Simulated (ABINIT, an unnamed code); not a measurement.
# Pt (Fm-3m): phonons and their coupling to the electrons, part 3 of 6

Aim: phonons of metallic Pt (Fm-3m) and how strongly they couple to the electrons.

ABINIT 10.8.3; DFT PBE, scalar-relativistic, plane waves, PseudoDojo norm-conserving pseudopotentials.

So far. Step 3 (Relaxing the cell and atoms): The volume changes by +3.7 % in this run and stands +3.7 % from the first cell. Step 4 (Ground state): The cell stands at -0.78 GPa: the relaxation ran with a smoothed and higher cutoff, and the difference is a stress of the finite basis. The relaxed cell has a = 3.970 Å (conventional setting).

## (7) Dispersion

anaddb transforms the dynamical matrices to force constants and back along the path; points of the mesh come back as solved, but for the sum rule and, in polar crystals, the LO-TO term at Γ; the rest is interpolation.

The input, anaddb.abi:

```
ddb_filepath "all_DDB"
output_file "anaddb.abo"
outdata_prefix "anaddb"
ifcflag 1
ngqpt 4 4 4
nqshft 1
q1shft 0.0 0.0 0.0
asr 1
chneut 0
dipdip 0
dipquad 0
quadquad 0
enunit 0
eivec 0
nph1l 62
qph1l 
    0.0 0.0 0.0 1.0
    0.05 0.0 0.05 1.0
    0.1 0.0 0.1 1.0
    0.15 0.0 0.15 1.0
    0.2 0.0 0.2 1.0
    0.25 0.0 0.25 1.0
    0.3 0.0 0.3 1.0
    0.35 0.0 0.35 1.0
    0.4 0.0 0.4 1.0
    0.45 0.0 0.45 1.0
    0.5 0.0 0.5 1.0
    0.5125 0.025 0.5125 1.0
    0.525 0.05 0.525 1.0
    0.5375 0.075 0.5375 1.0
    0.55 0.1 0.55 1.0
    0.5625 0.125 0.5625 1.0
    0.575 0.15 0.575 1.0
    0.5875 0.175 0.5875 1.0
    0.6 0.2 0.6 1.0
    0.6125 0.225 0.6125 1.0
    0.625 0.25 0.625 1.0
    0.375 0.375 0.75 1.0
    0.3375 0.3375 0.675 1.0
    0.3 0.3 0.6 1.0
    0.2625 0.2625 0.525 1.0
    0.225 0.225 0.45 1.0
    0.1875 0.1875 0.375 1.0
    0.15 0.15 0.3 1.0
    0.1125 0.1125 0.225 1.0
    0.075 0.075 0.15 1.0
    0.0375 0.0375 0.075 1.0
    0.0 0.0 0.0 1.0
    0.05 0.05 0.05 1.0
    0.1 0.1 0.1 1.0
    0.15 0.15 0.15 1.0
    0.2 0.2 0.2 1.0
    0.25 0.25 0.25 1.0
    0.3 0.3 0.3 1.0
    0.35 0.35 0.35 1.0
    0.4 0.4 0.4 1.0
    0.45 0.45 0.45 1.0
    0.5 0.5 0.5 1.0
    0.5 0.475 0.525 1.0
    0.5 0.45 0.55 1.0
    0.5 0.425 0.575 1.0
    0.5 0.4 0.6 1.0
    0.5 0.375 0.625 1.0
    0.5 0.35 0.65 1.0
    0.5 0.325 0.675 1.0
    0.5 0.3 0.7 1.0
    0.5 0.275 0.725 1.0
    0.5 0.25 0.75 1.0
    0.5 0.225 0.725 1.0
    0.5 0.2 0.7 1.0
    0.5 0.175 0.675 1.0
    0.5 0.15 0.65 1.0
    0.5 0.125 0.625 1.0
    0.5 0.1 0.6 1.0
    0.5 0.075 0.575 1.0
    0.5 0.05 0.55 1.0
    0.5 0.025 0.525 1.0
    0.5 0.0 0.5 1.0
```

The input, mrgddb.in:

```
all_DDB
merged
8
dfpt_gammao_DDB
dfpt_qo_DS1_DDB
dfpt_qo_DS2_DDB
dfpt_qo_DS3_DDB
dfpt_qo_DS4_DDB
dfpt_qo_DS5_DDB
dfpt_qo_DS6_DDB
dfpt_qo_DS7_DDB
```

Command:

```bash
> mrgddb < mrgddb.in > mrgddb.log
> OMP_NUM_THREADS=1 anaddb anaddb.abi > anaddb.log
```

Numbers of over 12 decimals in the logs are rounded to 6 here.

anaddb.abo, the main output file:

```text
[banners, grids, parts of the stress and lines that vanish by symmetry left out]
-outvars_anaddb: echo values of input variables ----------------------

 Flags :
[...]
Phonon wavevector (reduced coordinates) :  0.00000  0.00000  0.00000
 Phonon energies in Hartree :
[...]
Phonon frequencies in cm-1    :
-  0.000000E+00  0.000000E+00  0.000000E+00
[...]
Phonon wavevector (reduced coordinates) :  0.05000  0.00000  0.05000
 Phonon energies in Hartree :
[...]
Phonon frequencies in cm-1    :
-  1.272781E+01  1.272781E+01  2.941381E+01
[...]
Phonon wavevector (reduced coordinates) :  0.10000  0.00000  0.10000
 Phonon energies in Hartree :
[...]
Phonon frequencies in cm-1    :
-  2.643487E+01  2.643487E+01  5.792551E+01
[...]
Phonon wavevector (reduced coordinates) :  0.15000  0.00000  0.15000
 Phonon energies in Hartree :
[...]
Phonon frequencies in cm-1    :
-  4.159014E+01  4.159014E+01  8.471412E+01
[...]
Phonon wavevector (reduced coordinates) :  0.20000  0.00000  0.20000
 Phonon energies in Hartree :
[...]
Phonon frequencies in cm-1    :
-  5.790294E+01  5.790294E+01  1.090641E+02
  Phonon wavevector (reduced coordinates) :  0.25000  0.00000  0.25000
 Phonon energies in Hartree :
[...]
Phonon frequencies in cm-1    :
-  7.440327E+01  7.440327E+01  1.303453E+02
  Phonon wavevector (reduced coordinates) :  0.30000  0.00000  0.30000
 Phonon energies in Hartree :
[...]
Phonon frequencies in cm-1    :
-  8.976251E+01  8.976251E+01  1.480198E+02
  Phonon wavevector (reduced coordinates) :  0.35000  0.00000  0.35000
 Phonon energies in Hartree :
[...]
Phonon frequencies in cm-1    :
-  1.027002E+02  1.027002E+02  1.617141E+02
  Phonon wavevector (reduced coordinates) :  0.40000  0.00000  0.40000
 Phonon energies in Hartree :
[...]
Phonon frequencies in cm-1    :
-  1.123045E+02  1.123045E+02  1.713050E+02
  Phonon wavevector (reduced coordinates) :  0.45000  0.00000  0.45000
 Phonon energies in Hartree :
[...]
Phonon frequencies in cm-1    :
-  1.181321E+02  1.181321E+02  1.769117E+02
  Phonon wavevector (reduced coordinates) :  0.50000  0.00000  0.50000
 Phonon energies in Hartree :
[...]
Phonon frequencies in cm-1    :
-  1.200745E+02  1.200745E+02  1.787464E+02
  Phonon wavevector (reduced coordinates) :  0.51250  0.02500  0.51250
 Phonon energies in Hartree :
[...]
Phonon frequencies in cm-1    :
-  1.199413E+02  1.201381E+02  1.785130E+02
  Phonon wavevector (reduced coordinates) :  0.52500  0.05000  0.52500
 Phonon energies in Hartree :
[...]
Phonon frequencies in cm-1    :
-  1.195421E+02  1.203422E+02  1.778151E+02
  Phonon wavevector (reduced coordinates) :  0.53750  0.07500  0.53750
 Phonon energies in Hartree :
[...]
Phonon frequencies in cm-1    :
-  1.188778E+02  1.207249E+02  1.766603E+02
[...]
Phonon wavevector (reduced coordinates) :  0.50000  0.17500  0.67500
 Phonon energies in Hartree :
[...]
Phonon frequencies in cm-1    :
-  1.066094E+02  1.321453E+02  1.590074E+02
  Phonon wavevector (reduced coordinates) :  0.50000  0.15000  0.65000
 Phonon energies in Hartree :
[...]
Phonon frequencies in cm-1    :
-  1.091393E+02  1.289268E+02  1.636444E+02
  Phonon wavevector (reduced coordinates) :  0.50000  0.12500  0.62500
 Phonon energies in Hartree :
[...]
Phonon frequencies in cm-1    :
-  1.118549E+02  1.262090E+02  1.678989E+02
  Phonon wavevector (reduced coordinates) :  0.50000  0.10000  0.60000
 Phonon energies in Hartree :
[...]
Phonon frequencies in cm-1    :
-  1.144833E+02  1.239939E+02  1.716130E+02
  Phonon wavevector (reduced coordinates) :  0.50000  0.07500  0.57500
 Phonon energies in Hartree :
[...]
Phonon frequencies in cm-1    :
-  1.167847E+02  1.222769E+02  1.746496E+02
  Phonon wavevector (reduced coordinates) :  0.50000  0.05000  0.55000
 Phonon energies in Hartree :
[...]
Phonon frequencies in cm-1    :
-  1.185665E+02  1.210529E+02  1.768988E+02
  Phonon wavevector (reduced coordinates) :  0.50000  0.02500  0.52500
 Phonon energies in Hartree :
[...]
Phonon frequencies in cm-1    :
-  1.196906E+02  1.203191E+02  1.782805E+02
  Phonon wavevector (reduced coordinates) :  0.50000  0.00000  0.50000
 Phonon energies in Hartree :
[...]
Phonon frequencies in cm-1    :
-  1.200745E+02  1.200745E+02  1.787464E+02
-
```

This step gave:

| Item | Value |
| --- | --- |
| lowest frequency on the path | 0 cm⁻¹ |

Anaddb. The phonon branches at the labelled points (cm⁻¹):

```csv
point,branch 1,branch 2,branch 3
Γ,0,0,0
halfway,74,74,130
X,120,120,179
halfway,117,122,173
U,107,133,157
jump to K,107,133,157
halfway,52,78,142
Γ,0,0,0
halfway,52,52,127
L,88,88,184
halfway,93,114,168
W,103,144,144
halfway,112,126,168
X,120,120,179
```

The phonon branches as a text plot (rows in cm⁻¹):

```
    180 |           ***                         *****          **
    173 |         **   *                       *     *        *
    165 |        *      *                     *       **     *
    157 |                **  ***                        *   *
    150 |       *           *                *             *
    142 |                  *    *                        ***
    134 |                 *                             *   *
    127 |      *        **  *               *          *     **
    119 |           ****         *                             **
    111 |    **   **    **   **                       *      **
    104 |        *        *                *         *   ****
     96 |                  *   *  **                * ***
     88 |   *   *           *                   ******
     81 |                       *         *    *
     73 |      *             **               *
     65 |                      *    *        *
     58 |  * **                  *       *
     50 |                       *           *
     42 |   *                    ***       *
     35 |                            *
     27 | **                      ***   * *
     19 |                           *    *
     12 | *                          *  *
      4 |*                            **
         Γ           X  U|K            Γ         L        W     X
```

All branches are real along the path.

## (8) Sums over the zone

Sums over the zone need many more wavevectors than were solved, so the interpolation is sampled on a dense mesh.

The input, anaddb.abi:

```
ddb_filepath "all_DDB"
output_file "anaddb.abo"
outdata_prefix "anaddb"
ifcflag 1
ngqpt 4 4 4
nqshft 1
q1shft 0.0 0.0 0.0
asr 1
chneut 0
dipdip 0
dipquad 0
quadquad 0
prtdos 2
ng2qpt 20 20 20
dosdeltae 4.5563e-06
ntemper 11
temperinc 100.0
tempermin 0.0
```

Command:

```bash
> OMP_NUM_THREADS=1 anaddb anaddb.abi > anaddb.log
```

anaddb.abo, the main output file:

```text
[banners, grids, parts of the stress and lines that vanish by symmetry left out]
-outvars_anaddb: echo values of input variables ----------------------

 Flags :
     ifcflag         1
 Miscellaneous information :
         asr         1
      chneut         0
 Interatomic Force Constants Inputs :
      dipdip         0
     dipquad         0
    quadquad         0
      ifcana         0
      ifcout         0
 Description of grid 1 :
        brav         1
       ngqpt         4         4         4
      nqshft         1
      q1shft
                     0.00000000E+00  0.00000000E+00  0.00000000E+00
 Phonon DOS information :
   dosdeltae  4.55630000E-06
    dossmear  4.55633525E-06
 Description of grid 2 (Fourier interp. or BZ sampling):
      ng2qpt        20        20        20
      ngrids         4
      q2shft         0.00000000E+00  0.00000000E+00  0.00000000E+00

================================================================================

 read the DDB information and perform some checks

  ==== Info on the Cryst% object ====
 Real(R)+Recip(G) space primitive vectors, cartesian coordinates (Bohr,Bohr^-1):
 R(1)=  0.0000000  3.7507196  3.7507196  G(1)= -0.1333078  0.1333078  0.1333078
 R(2)=  3.7507196  0.0000000  3.7507196  G(2)=  0.1333078 -0.1333078  0.1333078
 R(3)=  3.7507196  3.7507196  0.0000000  G(3)=  0.1333078  0.1333078 -0.1333078
 Unit cell volume ucvol=  1.0552948E+02 bohr^3
 Angles (23,13,12)=  6.00000000E+01  6.00000000E+01  6.00000000E+01 degrees
 Time-reversal symmetry is present
 Reduced atomic positions [iatom, xred, symbol]:
    1)    0.0000000  0.0000000  0.0000000  Pt

 DDB file with 8 blocks has been read.

================================================================================

 Calculation of the interatomic forces

       Homogeneous q point set in the B.Z.
 Grid q points  :       64
  1)   0.00000000E+00  0.00000000E+00  0.00000000E+00
  2)   2.50000000E-01  0.00000000E+00  0.00000000E+00
  3)   5.00000000E-01  0.00000000E+00  0.00000000E+00
  4)  -2.50000000E-01  0.00000000E+00  0.00000000E+00
  5)   0.00000000E+00  2.50000000E-01  0.00000000E+00
  6)   2.50000000E-01  2.50000000E-01  0.00000000E+00
  7)   5.00000000E-01  2.50000000E-01  0.00000000E+00
  8)  -2.50000000E-01  2.50000000E-01  0.00000000E+00
  9)   0.00000000E+00  5.00000000E-01  0.00000000E+00
 10)   2.50000000E-01  5.00000000E-01  0.00000000E+00
 11)   5.00000000E-01  5.00000000E-01  0.00000000E+00
 12)  -2.50000000E-01  5.00000000E-01  0.00000000E+00
 13)   0.00000000E+00 -2.50000000E-01  0.00000000E+00
 14)   2.50000000E-01 -2.50000000E-01  0.00000000E+00
[...]
58)   2.50000000E-01  5.00000000E-01 -2.50000000E-01
 59)   5.00000000E-01  5.00000000E-01 -2.50000000E-01
 60)  -2.50000000E-01  5.00000000E-01 -2.50000000E-01
 61)   0.00000000E+00 -2.50000000E-01 -2.50000000E-01
 62)   2.50000000E-01 -2.50000000E-01 -2.50000000E-01
 63)   5.00000000E-01 -2.50000000E-01 -2.50000000E-01
 64)  -2.50000000E-01 -2.50000000E-01 -2.50000000E-01

 The interatomic forces have been obtained

================================================================================

 Calculation of phonon density of states

 Average speed of sound partial sums:     0.9649158559E-03 (at units)
-                                   =           2.1109 [km/s]

 Debye frequency from partial sums:     0.7958816722E-03 (Ha)
-                                 =     0.5236649841E+01 (THz)
-Debye temperature from partial sums:     0.2513195548E+03 (K)

 Average speed of sound:     0.7787459193E-03 (at units)
-                      =           1.7037 [km/s]

 Debye frequency from DOS:     0.6423250283E-03 (Ha)
-                        =     0.4226295660E+01 (THz)
-Debye temperature from DOS:     0.2028302017E+03 (K)

-
```

This step gave:

```
share of modes beyond 3i cm⁻¹ on the dense interpolated mesh : 0
zero-point energy per atom                                   : 21 meV
heat capacity at 300 K                                       : 24.28 J/(mol atoms K)
vibrational entropy at 300 K                                 : 42.30 J/(mol atoms K)
```

Tetrahedra. Table of phonon density of states by wavenumber; read off at these points:

wavenumber (cm⁻¹), phonon density of states (1/cm⁻¹/cell) and a bar:
```
      0.0     0.0000 
      5.0     0.0001 
     10.0     0.0004 
     15.0     0.0009 #
     20.0     0.0019 #
     25.0     0.0024 ##
     30.0     0.0034 ##
     35.0     0.0043 ###
     40.0     0.0056 ####
     45.0     0.0065 #####
     50.0     0.0079 #####
     55.0     0.0092 ######
     60.0     0.0109 ########
     65.0     0.0129 #########
     70.0     0.0152 ###########
     75.0     0.0183 #############
     80.0     0.0223 ###############
     85.0     0.0296 #####################
     88.0     0.0409 ############################
     90.0     0.0400 ############################
     95.0     0.0390 ###########################
    100.0     0.0381 ##########################
    105.0     0.0307 #####################
    110.0     0.0260 ##################
    115.0     0.0234 ################
    120.0     0.0223 ################
    125.0     0.0192 #############
    130.0     0.0163 ###########
    135.0     0.0139 ##########
    140.0     0.0080 ######
    145.0     0.0057 ####
    150.0     0.0158 ###########
    155.0     0.0255 ##################
    160.0     0.0391 ###########################
    165.0     0.0431 ##############################
    170.0     0.0230 ################
    175.0     0.0130 #########
    180.0     0.0049 ###
    185.0     0.0000
```

Harmonic thermodynamic functions per atom, summed over the density of states scaled to three modes an atom; melting is ignored. Thermodynamic functions:

```csv
T (K),F_vib (meV/atom),S (J/mol-atom/K),C_V (J/mol-atom/K)
0,21,0,0
50,20.01,6.172,11.64
100,13.83,17.34,19.87
200,-12.74,32.59,23.49
300,-51.86,42.3,24.28
400,-99.51,49.33,24.57
500,-153.6,54.82,24.7
600,-212.8,59.34,24.77
700,-276.3,63.16,24.82
800,-343.6,66.47,24.85
900,-414,69.4,24.87
1000,-487.3,72.02,24.88
```

At 300 K the heat capacity has reached 97 % of the Dulong-Petit value.

## (9) Levels on a dense mesh

The coupling is a sum over pairs of states at the Fermi level and needs a much denser mesh than the density does.

The input, nscf.abi:

```
# bands on a dense mesh
iscf -2
getden_filepath "gso_DEN"
tolwfr 1.0d-16
nbdbuf 2
prtwf 1

# basis, mesh and filling
ecut 38.0
ngkpt 24 24 24
nshiftk 1
shiftk 0.0 0.0 0.0
istwfk *1
occopt 7
tsmear 0.01
nband 15
nstep 100
diemac 1000000.0
prtebands 0
prtgsr 0

# cell and atoms
acell 5.304318594 5.304318594 5.304318594
rprim 
    0.0 0.7071067812 0.7071067812
    0.7071067812 0.0 0.7071067812
    0.7071067812 0.7071067812 0.0
ntypat 1
znucl 78
natom 1
typat 1
xred 
    0.0 0.0 0.0
pp_dirpath "./pseudo"
pseudos "Pt.upf"
```

Command:

```bash
> OMP_NUM_THREADS=1 mpirun -n 8 abinit nscf.abi > nscf.log
```

nscf.abo, the main output file:

```text
[banners, grids, parts of the stress and lines that vanish by symmetry left out]
- input  file    -> nscf.abi
- output file    -> nscf.abo
- root for input  files -> nscfi
[...]
Symmetries : space group Fm -3 m (#225); Bravais cF (face-center cubic)
[...]
mpw =        1243          nfft =       27000          nkpt =         413
[...]
== DATASET  1 ==================================================================
[...]
cutoff_energies: {ecut:  38.0, pawecutdg:  -1.0, }
[...]
-outvars: echo values of variables after computation
            acell      5.3043185940E+00  5.3043185940E+00  5.3043185940E+00 Bohr
================================================================================
```

Hardware: 8 MPI ranks.

[end of part 3 of 6]

[Host names and launcher messages were left out of these logs when they were recorded.]

[Logs are printed without paths, hosts, clocks, repeated set-up lines and the standing remarks that a program may print on its own settings, such as how far it seeks lower states.]

[Hosts, paths, dates, database ids (printed as entryN), source tags and the programs' standing remarks are cut or masked in the printed files.]
